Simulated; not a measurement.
# Al2ZnS4 (Fd-3m):H_i (+1), local modes and isotope shifts

Which modes are local to H_i in Al2ZnS4 (Fd-3m), and how do they shift with mass?

Calculated with an electronic-structure code; plane-wave PAW DFT, PBEsol; finite-displacement force constants among the atoms nearest to a defect, the others at rest; PAW set soft_1.

## Step 1: The starting structure

The cell holds 57 atoms: 16 Al, 8 Zn, 32 S and 1 H. Cell: a = 9.974 Å, b = 9.974 Å, c = 9.974 Å, α = 90.0°, β = 90.0°, γ = 90.0°. It derives from Al2ZnS4 (space group Fd-3m). Nearest the centre at fractional (0.463, 0.537, 0.537): S26 at 1.55 Å, H57 at 1.95 Å, Al1 at 2.11 Å, Al6 at 2.12 Å, S51 at 2.25 Å, Al12 at 2.27 Å, S33 at 2.30 Å, S56 at 2.32 Å. The cell carries charge +1.

The cell's shortest repeat is 10.0 Å.

## Step 2: Vibrational modes, charge +1

Displacing only the atoms next to the defect is far cheaper than the whole cell and serves for modes that stay there; each atom costs up to six self-consistent solves.

The 5 atoms nearest to the defect's light atom are displaced in turn, the others stay at rest.

The input, phon.qp1/input.yaml:

```yaml
crystal:
  lattice:
    - [9.97351626, 0.0, 0.0]
    - [0.0, 9.97351626, 0.0]
    - [0.0, 0.0, 9.97351626]
  atoms:
    - { symbol: Al, position: [0.37236544411, 0.36633031642, 0.62240451514] }
    - { symbol: Al, position: [0.37490109139, 0.87453945767, 0.12130167801] }
    - { symbol: Al, position: [0.87462338868, 0.37279427917, 0.12190261054] }
    - { symbol: Al, position: [0.87551845157, 0.87833900869, 0.62193969032] }
    - { symbol: Al, position: [0.37467657211, 0.12307495844, 0.87245674659] }
    - { symbol: Al, position: [0.37973690327, 0.62463846472, 0.36207535677] }
    - { symbol: Al, position: [0.87531077372, 0.12321975524, 0.3711602567] }
    - { symbol: Al, position: [0.87684449651, 0.62365966845, 0.87590679919] }
    - { symbol: Al, position: [0.12375279518, 0.12439922346, 0.62194740191] }
    - { symbol: Al, position: [0.12502873113, 0.62284435977, 0.12431205618] }
    - { symbol: Al, position: [0.6250915037, 0.12273961677, 0.12078911668] }
    - { symbol: Al, position: [0.66059779649, 0.62006648964, 0.61270469585] }
    - { symbol: Al, position: [0.12400406779, 0.37123202871, 0.87382306797] }
    - { symbol: Al, position: [0.12549489441, 0.87502397008, 0.37025235235] }
    - { symbol: Al, position: [0.62433656464, 0.37112502535, 0.37061935138] }
    - { symbol: Al, position: [0.62586170757, 0.87352337703, 0.87057694992] }
    - { symbol: Zn, position: [0.25028125895, 0.24913344168, 0.24731894918] }
    - { symbol: Zn, position: [0.23198453045, 0.76085420993, 0.75869827513] }
    - { symbol: Zn, position: [0.74807740968, 0.25042121642, 0.74744891097] }
    - { symbol: Zn, position: [0.7503278778, 0.75158967178, 0.24589173105] }
    - { symbol: Zn, position: [-0.00041187828, -0.00170925114, -0.00236653607] }
    - { symbol: Zn, position: [0.00604330522, 0.49239437228, 0.49096173977] }
    - { symbol: Zn, position: [0.50211664385, -0.0036143653, 0.4953894051] }
    - { symbol: Zn, position: [0.50203110308, 0.49551615021, -0.00558275745] }
    - { symbol: S, position: [0.3844043929, 0.1148195111, 0.11349724279] }
    - { symbol: S, position: [0.35572279324, 0.61314242582, 0.62052582207] }
    - { symbol: S, position: [0.8813842572, 0.11697613874, 0.61243754612] }
    - { symbol: S, position: [0.88274315083, 0.61422835211, 0.1154852624] }
    - { symbol: S, position: [0.36508289765, 0.36313657699, 0.86208091131] }
    - { symbol: S, position: [0.36687625293, 0.86282416518, 0.36244090642] }
    - { symbol: S, position: [0.86491026446, 0.36388831653, 0.36228033694] }
    - { symbol: S, position: [0.86556725672, 0.86367507141, 0.86250905513] }
    - { symbol: S, position: [0.38426273091, 0.38551900163, 0.38288771507] }
    - { symbol: S, position: [0.38381841037, 0.88294398087, 0.88068772609] }
    - { symbol: S, position: [0.88331424377, 0.38341413142, 0.8812968875] }
    - { symbol: S, position: [0.88488490109, 0.88265790383, 0.38130281145] }
    - { symbol: S, position: [0.36754090981, 0.12939451038, 0.6304314561] }
    - { symbol: S, position: [0.36831962635, 0.63236533938, 0.12646198675] }
    - { symbol: S, position: [0.86546486289, 0.13223720579, 0.13065891268] }
    - { symbol: S, position: [0.88612807334, 0.63396623426, 0.63188509243] }
    - { symbol: S, position: [0.13351392971, 0.36123876245, 0.63194427209] }
    - { symbol: S, position: [0.13448051917, 0.86356414551, 0.13113009512] }
    - { symbol: S, position: [0.63407569405, 0.36367537873, 0.13065129694] }
    - { symbol: S, position: [0.63498218297, 0.85800795704, 0.62903257894] }
    - { symbol: S, position: [0.13402429587, 0.13177153875, 0.86308474526] }
    - { symbol: S, position: [0.1395585418, 0.63286656638, 0.36439729402] }
    - { symbol: S, position: [0.63447606836, 0.13173686409, 0.36221477946] }
    - { symbol: S, position: [0.63338548484, 0.63140452941, 0.85566908325] }
    - { symbol: S, position: [0.11546516604, 0.38267043826, 0.11396362609] }
    - { symbol: S, position: [0.11364619223, 0.88761075959, 0.61151021885] }
    - { symbol: S, position: [0.61388291336, 0.38800966726, 0.61239731459] }
    - { symbol: S, position: [0.6151796731, 0.88197503147, 0.11077992411] }
    - { symbol: S, position: [0.11620740111, 0.11496095339, 0.38106611017] }
    - { symbol: S, position: [0.11404663642, 0.61316983498, 0.88661649964] }
    - { symbol: S, position: [0.61518090424, 0.11363808892, 0.87948085483] }
    - { symbol: S, position: [0.61734550651, 0.61451299602, 0.3818693201] }
    - { symbol: H, position: [0.46201744402, 0.63459632918, 0.70690906129] }
  host:
    repeats: [1, 1, 1]
    atoms:
      - { symbol: Al, position: [0.375, 0.375, 0.625] }
      - { symbol: Al, position: [0.375, 0.875, 0.125] }
      # ... 54 more atoms of the perfect host
total_charge: 1
basis:
  ecutwfc: 420
  xc_grid: 2
hamiltonian:
  xc: pbesol
  pseudopotentials: { kind: paw, paw: { folder: soft_1 }, xc_functional: pbe }
kpoints:
  mp_grid: { grid: [1, 1, 1] }
scf:
  occupations: { method: fermi_dirac, width: 0.01 }
  max_iter: 80
output: {}
checkpoint:
  read: "../qp1.relax_smeared.run"
  write: "../phon.qp1.run"
  compress: false
  write_wavefunctions: false
  write_every: 100000
phonons:
  supercell: [1, 1, 1]
  displaced_sites: [11, 17, 25, 47, 56]
```

On the command line:

```
dft run input.yaml --threads 4 --pin off --max-ram 7536MiB --backend cpu --events-out ev --progress --plain --runs-dir out
```

Numbers of over 12 decimals in the logs are rounded to 6 here.

The program printed:

```text
[... repeated set-up lines and file paths are left out, and long positions are rounded to six places ...]
Engine: dft, aarch64-unknown-linux-gnu
Pseudopotentials: kind: paw
Pseudopotential: Al, paw, valence charge 3, recommended cutoff 420 eV (normal), soft_1/Al.paw
Pseudopotential: Zn, paw, valence charge 12, recommended cutoff 420 eV (normal), soft_1/Zn.paw
Pseudopotential: S, paw, valence charge 6, recommended cutoff 420 eV (normal), soft_1/S.paw
Pseudopotential: H, paw, valence charge 1, recommended cutoff 420 eV (normal), soft_1/H.paw
Functional definition: PBEsol
  exchange = pbesol_x
  correlation = pbesol_c
Crystal: 57 atoms, lattice volume = 992.076 Å³
Basis set: ecut = 420 eV, 19381 PW (Γ), exchange–correlation on 144×144×144 points (8 copies of the dense FFT grid, shifted against one another)
Bands: 225, of which v1, the nominal top of the filled ones, is band 168 counted from 1 (167 counted from 0)
Symmetry: 1 space group operations
k-points: 1
Non-local potential: Al, projectors of the file, l = 0: 2, l = 1: 2, l = 2: 1
Non-local potential: Zn, projectors of the file, l = 0: 2, l = 1: 2, l = 2: 3, l = 3: 1
Non-local potential: S, projectors of the file, l = 0: 2, l = 1: 2, l = 2: 1
Non-local potential: H, projectors of the file, l = 0: 2, l = 1: 1
PAW form: soft (Blöchl's): semilocal exchange-correlation on the pseudo side does not see the compensation charge
PAW frozen core: Al, regenerated for the run's functional, and the local potential with it (the file was generated under x = pbe(κ = 0.804, μ = 0.219515), c = pbe(β = 0.066725))
PAW frozen core: Zn, regenerated for the run's functional, and the local potential with it (the file was generated under x = pbe(κ = 0.804, μ = 0.219515), c = pbe(β = 0.066725))
PAW frozen core: S, regenerated for the run's functional, and the local potential with it (the file was generated under x = pbe(κ = 0.804, μ = 0.219515), c = pbe(β = 0.066725))
PAW one-centre angular grid: Al, 110 points (default); XC on 64 Gauss nodes
PAW one-centre angular grid: Zn, 590 points (default); XC on 64 Gauss nodes
PAW one-centre angular grid: S, 110 points (default); XC on 64 Gauss nodes
PAW one-centre angular grid: H, 110 points (default); XC on 64 Gauss nodes
Initial density: read from a saved state, or passed on in memory by an earlier SCF of this step, an earlier step, the calling program or the single point that the run made first
Initial wavefunctions: those read from a saved state, or passed on in memory by an earlier step or the calling program
Functional: x = pbesol(κ = 0.804, μ = 0.123457), c = pbesol(β = 0.046)
iter 1 solved again at ethr=1.60e-11 eV; its pass at ethr=3.10e-3 eV (dr2=5.36e-8 eV) is discarded
SCF iter   1: F=—  HF=-63036.623048 eV  |F-HF|=—  |Δ(HF+E_count)|=         —  Δρ=2.38e-6  dr2=5.38e-8  ethr=1.60e-11  ⟨swp⟩=3.0  Hψ=633  notcnv=0
preconditioner: auto → Resta (q_TF=auto, 2.278 Å⁻¹)  ε∞=5.2  [insulator: Δε(μ)=2.296 eV  Ē_g=10.604 eV  σ=0.010 eV  W_gap=1.00  n_scr=202 (ndim 8)  ℏωp=21.6 eV  f_vac=0.000  D(μ)=0.00/eV (n_scr^D=0)  ε∞_Penn≈5.2]
SCF iter   2: F=—  HF=-63036.623048 eV  |F-HF|=—  |Δ(HF+E_count)|=   2.16e-9  Δρ=1.25e-6  dr2=1.90e-8  ethr=1.60e-11  ⟨swp⟩=2.0  Hψ=342  notcnv=0
SCF iter   3: F=—  HF=-63036.623048 eV  |F-HF|=—  |Δ(HF+E_count)|=   1.53e-9  Δρ=7.39e-7  dr2=8.22e-9  ethr=5.67e-12  ⟨swp⟩=2.0  Hψ=290  notcnv=0
SCF iter   4: F=—  HF=-63036.623048 eV  |F-HF|=—  |Δ(HF+E_count)|=   3.12e-9  Δρ=1.40e-7  dr2=2.95e-10  ethr=2.45e-12  ⟨swp⟩=2.0  Hψ=393  notcnv=0
SCF iter   5: F=—  HF=-63036.623048 eV  |F-HF|=—  |Δ(HF+E_count)|=  1.24e-10  Δρ=1.05e-7  dr2=6.69e-11  ethr=1.00e-12  ⟨swp⟩=5.0  Hψ=869  notcnv=0
SCF iter   6: F=-63036.623048 eV  HF=-63036.623048 eV  |F-HF|=7.28e-12  |Δ(HF+E_count)|=  7.28e-12  Δρ=2.82e-8  dr2=7.49e-12  ethr=1.00e-12  ⟨swp⟩=4.0  Hψ=700  notcnv=0
SCF 1 converged in 6 iterations: F = -63036.623048 eV  dr2 = 7.49e-12
[...]
SCF 6 converged in 9 iterations: F = -63036.623034 eV  dr2 = 2.48e-12
[...]
SCF 7 converged in 10 iterations: F = -63036.623016 eV  dr2 = 1.45e-13
[...]
SCF 8 converged in 9 iterations: F = -63036.622986 eV  dr2 = 6.04e-12
[...]
SCF 9 converged in 10 iterations: F = -63036.623006 eV  dr2 = 1.19e-13
[...]
SCF 10 converged in 9 iterations: F = -63036.623014 eV  dr2 = 3.65e-12
[...]
SCF 11 converged in 10 iterations: F = -63036.623034 eV  dr2 = 8.54e-14
[...]
SCF 12 converged in 9 iterations: F = -63036.622993 eV  dr2 = 4.18e-12
[...]
SCF 13 converged in 10 iterations: F = -63036.623019 eV  dr2 = 1.22e-13
[...]
SCF 14 converged in 9 iterations: F = -63036.623020 eV  dr2 = 4.26e-12
[...]
SCF 27 converged in 10 iterations: F = -63036.623006 eV  dr2 = 5.89e-13
[...]
SCF 28 converged in 9 iterations: F = -63036.623018 eV  dr2 = 3.77e-12
[...]
SCF 29 converged in 10 iterations: F = -63036.623016 eV  dr2 = 5.89e-13
[...]
SCF 30 converged in 9 iterations: F = -63036.623019 eV  dr2 = 3.92e-12
[...]
SCF 31 converged in 10 iterations: F = -63036.623018 eV  dr2 = 6.55e-13
SCF converged after 6 iterations
Free energy (F): -63036.623048 eV
Harris-Foulkes:  -63036.623048 eV  (|F-HF|=7.28e-12)
Internal energy: -63036.623048 eV  (E = F + TS)
E sigma→0 (E₀):  -63036.623048 eV
Fermi energy:    7.403784 eV
--- Per-component energies (eV) ---
  E_band       = 307.459925
  E_kinetic    = 5010.138535
  E_local      = -22184.076354  (includes V_loc(G=0)·N_el)
  E_nonlocal   = 7815.386271
  E_hartree    = 8477.020683
  E_xc         = -4072.862802
  E_vxc        = -3571.617955  (∫ρ·V_xc dr)
  E_paw        = -41135.443118  (= ΣΔE_a)
  E_vpaw       = -3716.409219  (= ΣTr[D̂ρ^β])
  E_aug_tail   = -0.002839  (compensation charges beyond the density's cutoff)
  E_ewald      = -16955.450876
  E_core_change = 8.667452  (= ΣΔE_core)
  E_smearing   = -0.000000  (= −TS)
  E_closure    = 0.000000  (closes the sum)
  E_deformation_potential = 13.411803  (in the stress; not in F)
  Σ components = -63036.623048   (vs F -63036.623048, Δ=0.00e0)
--- Forces (eV/Å), atoms counted from 1 ---
  atom   1  Al    -0.00137279    -0.00045002    -0.00192212
  atom   2  Al     0.00151713    -0.00234566    -0.00039753
  [... 3 atoms left out ...]
  atom   6  Al    -0.00256622     0.00026687     0.00965607
  [... 5 atoms left out ...]
  atom  12  Al     0.00262336     0.00035406     0.00024388
  [... 2 atoms left out ...]
  atom  15  Al    -0.00049292     0.00134800    -0.00129087
  [... 10 atoms left out ...]
  atom  26  S     -0.00382375    -0.00415775    -0.00524259
  [... 6 atoms left out ...]
  atom  33  S     -0.00023851    -0.00154893    -0.00111969
  [... 14 atoms left out ...]
  atom  48  S      0.00123026     0.00188318    -0.00223204
  [... 2 atoms left out ...]
  atom  51  S      0.00052749    -0.00167347    -0.00074442
  [... 4 atoms left out ...]
  atom  56  S      0.00215147     0.00019624    -0.00191409
  atom  57  H      0.00362960     0.00123719    -0.00065431
  max |Σ_I F_I| component: 1.57e-6 eV/Å
--- Band table (eV) ---
  k-point 0: bands = ["-7.7599", "-7.1937", "-6.9120", "-6.8510", [... 217 left out ...] "13.5810", "13.5834", "13.6112", "13.6316"]
--- Phonons: 30 displaced members + reference (amplitude 0.0025 Å, Σ member SCF iterations 284) ---
  symmetry images taken by strict's conditions (phonons.symmetry_images: auto; settled by no image being taken that strict refuses)
  force constants formed among 5 of 57 sites (Al 11, Zn 17, S 25, S 47, H 56); the other 52 at rest. The modes move the named sites alone.
  the frequencies, the zero-point energy and the sums are of the block with the acoustic sum rule laid on its rows. Row sums over every site: 1.7e-4 eV/Å² at the most
  transpose residual: 6.5e-5 eV/Å²
  largest component of a force at the reference: 5.2e-3 eV/Å on a named site, 9.7e-3 eV/Å on a site at rest
  frequencies among the named sites at Γ of the cell (cm⁻¹): 121.01 148.39 180.81 193.74 211.90 222.60 240.56 283.08 286.21 300.12 339.21 356.26 496.28 778.68 2246.68
  unstable modes among the named sites: 0
  frequencies as built, with no sum rule (cm⁻¹): 121.01 148.39 180.81 193.74 211.90 222.60 240.56 283.08 286.21 300.13 339.21 356.26 496.28 778.68 2246.68
  zero-point energy: 0.397092 eV/cell   skipped modes (ω ≤ 0): 0
  not written: the harmonic force-constant file, the file of eigenvectors (these modes' are written with the force constants), the density of states and the dispersion, which are of every site
```

Elapsed: 2.8 min, on 4 threads of Arm Neoverse V2, shared host; peak memory 1.1 GiB.

Frequencies (cm⁻¹): 121, 148, 181, 194, 212, 223, 241, 283, 286, 300, 339, 356, 496, 779, 2247.

The highest modes, neighbours within 0.3 cm⁻¹ together, with the atoms that hold the largest share of the mass-weighted motion:

```
mode (cm⁻¹)  modes  mostly on  share
       2247      1        H57   0.97
        779      1        H57   0.97
        496      1        H57   0.93
        356      1       Al12   0.95
        339      1        S48   0.69
        300      1       Al12   0.79
        286      1       Al12   0.51
        283      1        S26   0.69
        241      1        S48   0.87
        223      1        S48   0.83
        212      1        S26   0.94
        194      1       Zn18   0.99
```

Displacements in the mode at 2247 cm⁻¹, the longest set to 1:

```
atom      x     y      z
 H57   0.78  0.17   0.60
 S26  -0.03  0.00  -0.02
```

The same force constants with one atom's mass changed (harmonic; one of equivalent atoms and modes; a selection: the three modes with most weight on each atom were tried, and rows pass where the shift fits the atom's share). 0.113 u is the muon, whose zero-point motion makes the harmonic value poor.

```
atom  mass (u)  new mass (u)  mode (cm⁻¹)  with the new mass (cm⁻¹)  old over new
 H57     1.008         0.113         2247                      6603         0.340
 H57     1.008         0.113          779                      2297         0.339
 H57     1.008         0.113          496                      1438         0.345
 H57     1.008         2.014         2247                      1615         1.391
 H57     1.008         2.014          779                       559         1.393
 H57     1.008         2.014          496                       367         1.351
 H57     1.008         3.016         2247                      1340         1.677
 H57     1.008         3.016          779                       466         1.670
 H57     1.008         3.016          496                       320         1.549
 S48    32.060        33.968          339                       333         1.019
 S26    32.060        33.968          283                       277         1.023
 S48    32.060        33.968          241                       234         1.026
 S48    32.060        33.968          223                       217         1.024
 S26    32.060        33.968          212                       206         1.028
 S26    32.060        33.968          148                       145         1.021
```

## Step 3: Outcome

```
atoms displaced      : 5
highest modes        : 2247, 779, 496, 356 cm⁻¹
highest mode lies on : H57, share 0.97
```

**Reading.** The highest mode among the displaced atoms lies at 2247 cm⁻¹, with a share of 0.97 on H57. More than 3 % above the host's highest zone-centre mode (472 cm⁻¹, from a linear-response run of the host's unit cell, which may be at another functional or a lower cutoff, so it is good to some per cent) lie 2247 cm⁻¹ (H57), 779 cm⁻¹ (H57), 496 cm⁻¹ (H57). A mode above the host's spectrum can't spread into the crystal, and holding atoms can only lower the highest mode, so that one is local unless the host has higher modes off the zone centre. In the relaxed cell the nearest neighbours of H57 are S26 at 1.38 Å, Al12 at 2.20 Å and S48 at 2.26 Å. Deuterium moves the 2247 cm⁻¹ mode to 1615 cm⁻¹, a ratio of 1.391 against √2 = 1.414 for a hydrogen on a fixed wall. These values are harmonic: anharmonicity lowers a free stretch of hydrogen by some per cent, and for hydrogen in a short hydrogen bond or a bridge it is much larger. Limits: harmonic modes at zero temperature, the far atoms held, one cell of 57 atoms sampled at the zone centre, and PBEsol's own bond lengths, which move frequencies by a few per cent.

[Logs are printed without paths, hosts, clocks, repeated set-up lines and the standing remarks that a program may print on its own settings, such as how far it seeks lower states.]

[Hosts, paths, dates, database ids (printed as entryN), source tags and the programs' standing remarks are cut or masked in the printed files.]

[For some hosts the program warned that the k-mesh of the response run may be too coarse for force constants and the static dielectric constant; such warnings are not shown here.]
